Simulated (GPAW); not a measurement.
# YFe2Si2: parallel, opposed and spinless runs

Wanted: the moments of YFe2Si2 and the energy of each order that was tried.

Method: PBE; plane waves with GPAW's PAW setups, scalar-relativistic, in GPAW 26.7.0.

This is a report of a sequence of runs, with most program output left out.

### 1. Set-up

The structure is tetragonal, space group I4/mmm (No. 139). The conventional cell has a = 3.923 Å, b = 3.923 Å, c = 9.951 Å, α = 90.00°, β = 90.00°, γ = 90.00°. Nearest to Y lie 10 Si at 3.09 to 3.61 Å and 8 Fe at 3.17 Å. Nearest to Fe lie 4 Si at 2.26 Å and 4 Fe at 2.77 Å and 4 Y at 3.17 Å. Si has 4 Fe at 2.26 Å and 5 Si at 2.73 to 3.57 Å and 5 Y at 3.09 to 3.61 Å nearest. Farther neighbours are not listed.

The cell comes from a database of computed structures and need not be the stable phase.

### 2. Order 1, typed as ferro ++

Parallel moments need no larger cell; this start tests for a ferromagnetic state only.

Input file order1.py:

```python
import json
import numpy as np
from ase import Atoms
from ase.parallel import paropen, parprint
from gpaw import GPAW

atoms = Atoms(['Y', 'Fe', 'Fe', 'Si', 'Si'],
    cell=[[-1.9615, 1.9615, 4.9755],
         [1.9615, -1.9615, 4.9755],
         [1.9615, 1.9615, -4.9755]],
    scaled_positions=[[0.0, 0.0, 0.0],
         [0.75, 0.25, 0.5],
         [0.25, 0.75, 0.5],
         [0.63734642, 0.63734642, 0.0],
         [0.36265358, 0.36265358, 0.0]],
    pbc=True,
    magmoms=[0.0, 2.8, 2.8, 0.0, 0.0])
atoms.calc = GPAW(mode={'name': 'pw', 'ecut': 550},
    xc='PBE',
    kpts={'size': (12, 12, 12), 'gamma': True},
    occupations={'name': 'fermi-dirac', 'width': 0.05},
    convergence={'density': 1e-05, 'energy': 1e-05},
    maxiter=200,
    symmetry={'tolerance': 1e-4},
    txt='order1.txt')
e = atoms.get_potential_energy(force_consistent=True)
res = {'free_energy': e, 'energy_sigma0': atoms.get_potential_energy(), 'fermi_energy': atoms.calc.get_fermi_level()}
res['moments'] = atoms.get_magnetic_moments().tolist()
res['total'] = atoms.get_magnetic_moment()
parprint('site moments (muB):', np.round(res['moments'], 3))
parprint(f"total moment: {res['total']:.3f} muB")
parprint(f'free energy: {e:.6f} eV')
atoms.calc.write('order1.gpw')
with paropen('results.json', 'w') as f:
    json.dump(res, f)
```

Launch:

```
$ OMP_NUM_THREADS=1 mpirun -n 4 gpaw python order1.py > order1.log
```

Elapsed: 3.6 min, on 4 MPI ranks of Arm Neoverse V1, shared host; peak memory 1.4 GiB; 14 min of CPU time.

Spin moment in the augmentation sphere by atom:

| atom | spin moment in the augmentation sphere (μB) |
| --- | --- |
| Y1 | -0.003 |
| Fe2 | 0.356 |
| Fe3 | 0.356 |
| Si4 | -0.017 |
| Si5 | -0.017 |

Read from the output:

| Item | Value |
| --- | --- |
| magnetization | 0.6861 μB |
| final state | ferromagnetic |

After 18 cycles the largest moment stands at 0.356 μB.

### 3. Order 2, typed as antiferro q=(0,1/2,0) +-+-

Another pattern of signs weighs the neighbour shells otherwise.

This order needs a doubled cell of 10 atoms. Its mesh is chosen so that both cells sample the same points.

Input file order2.py:

```python
import json
import numpy as np
from ase import Atoms
from ase.parallel import paropen, parprint
from gpaw import GPAW

atoms = Atoms(['Y', 'Y', 'Fe', 'Fe', 'Fe', 'Fe', 'Si', 'Si', 'Si', 'Si'],
    cell=[[-1.9615, 1.9615, 4.9755],
         [3.923, -3.923, 9.951],
         [1.9615, 1.9615, -4.9755]],
    scaled_positions=[[0.0, 0.0, 0.0],
         [0.0, 0.5, 0.0],
         [0.75, 0.125, 0.5],
         [0.75, 0.625, 0.5],
         [0.25, 0.375, 0.5],
         [0.25, 0.875, 0.5],
         [0.63734642, 0.31867321, 0.0],
         [0.63734642, 0.81867321, 0.0],
         [0.36265358, 0.18132679, 0.0],
         [0.36265358, 0.68132679, 0.0]],
    pbc=True,
    magmoms=[0.0, 0.0, 2.8, -2.8, 2.8, -2.8, 0.0, 0.0, 0.0, 0.0])
atoms.calc = GPAW(mode={'name': 'pw', 'ecut': 550},
    xc='PBE',
    kpts={'size': (12, 6, 12), 'gamma': True},
    occupations={'name': 'fermi-dirac', 'width': 0.05},
    convergence={'density': 1e-05, 'energy': 1e-05},
    maxiter=200,
    symmetry={'tolerance': 1e-4},
    txt='order2.txt')
e = atoms.get_potential_energy(force_consistent=True)
res = {'free_energy': e, 'energy_sigma0': atoms.get_potential_energy(), 'fermi_energy': atoms.calc.get_fermi_level()}
res['moments'] = atoms.get_magnetic_moments().tolist()
res['total'] = atoms.get_magnetic_moment()
parprint('site moments (muB):', np.round(res['moments'], 3))
parprint(f"total moment: {res['total']:.3f} muB")
parprint(f'free energy: {e:.6f} eV')
atoms.calc.write('order2.gpw')
with paropen('results.json', 'w') as f:
    json.dump(res, f)
```

Launch:

```
$ OMP_NUM_THREADS=1 mpirun -n 4 gpaw python order2.py > order2.log
```

It took 63 min on 4 MPI ranks; peak memory 5 GiB.

The run was cut off at its time limit.

It was cut off while still iterating. More time helps where the residual falls; where it has stalled, the mixing must change.

### 4. Run 3 (no spin polarisation)

A run without seeds gives the energy of the state without moments.

Input file nospin.py:

```python
import json
import numpy as np
from ase import Atoms
from ase.parallel import paropen, parprint
from gpaw import GPAW

atoms = Atoms(['Y', 'Fe', 'Fe', 'Si', 'Si'],
    cell=[[-1.9615, 1.9615, 4.9755],
         [1.9615, -1.9615, 4.9755],
         [1.9615, 1.9615, -4.9755]],
    scaled_positions=[[0.0, 0.0, 0.0],
         [0.75, 0.25, 0.5],
         [0.25, 0.75, 0.5],
         [0.63734642, 0.63734642, 0.0],
         [0.36265358, 0.36265358, 0.0]],
    pbc=True)
atoms.calc = GPAW(mode={'name': 'pw', 'ecut': 550},
    xc='PBE',
    kpts={'size': (12, 12, 12), 'gamma': True},
    occupations={'name': 'fermi-dirac', 'width': 0.05},
    convergence={'density': 1e-05, 'energy': 1e-05},
    maxiter=200,
    symmetry={'tolerance': 1e-4},
    txt='nospin.txt')
e = atoms.get_potential_energy(force_consistent=True)
res = {'free_energy': e, 'energy_sigma0': atoms.get_potential_energy(), 'fermi_energy': atoms.calc.get_fermi_level()}
parprint(f'free energy: {e:.6f} eV')
atoms.calc.write('nospin.gpw')
with paropen('results.json', 'w') as f:
    json.dump(res, f)
```

Launch:

```
$ OMP_NUM_THREADS=1 mpirun -n 4 gpaw python nospin.py > nospin.log
```

Wall time 69 s (4 MPI ranks); peak memory 1.1 GiB.

Numbers from this step:

```yaml
final_state: non-magnetic (no spin polarisation)
```

It lies 1.72 meV a seeded atom over the first start.

### 5. Ranking

These are free energies at a smearing of 0.05 eV, so its entropy term is in the differences. They are divided by the number of seeded atoms, so that cells of unlike size compare. Wavevectors q in the names are fractions of the reciprocal vectors of the first run's cell.

Orders:

```
               start    final state  typed order kept  energy over the lowest (meV a seeded atom)  largest site moment (μB)  net moment (μB a primitive cell)  mesh matched  CPU time (s)
            ferro ++  ferromagnetic               yes                                           0                    0.3562                            0.6861           yes         860.2
no spin polarisation   non-magnetic                 -                                       1.723                         0                                 0           yes         273.8
```

### 6. What came out

```
lower run                          : with moments
largest site moment                : 0.356 μB
next state                         : non-magnetic, 1.72 meV a seeded atom higher
energy gained by spin polarisation : 1.72 meV a seeded atom
```

No opposed order could be compared. The parallel start holds moments up to 0.356 μB. The two lowest states lie so close that the mesh, the functional or spin–orbit coupling could swap them. Spin polarisation gains little. 1 start gave no converged result and is missing from the ranking; where cut off, the energy had nearly settled, +1.7 meV a seeded atom from the lowest, so the ranking at the top is open. No antiferromagnetic order was obtained, so the session says nothing on how the moments order.

[Logs and program files are shortened in this print: banners, set-up blocks, solver, clock and traceback lines can be left out without a mark of their own.]

[Logs are printed without paths, hosts, clocks, repeated set-up lines and the standing remarks that a program may print on its own settings, such as how far it seeks lower states.]

[Hosts, paths, dates, database ids (printed as entryN), source tags and the programs' standing remarks are cut or masked in the printed files.]

[Where a cell is said to come from a database of computed structures, the database is the Materials Project.]
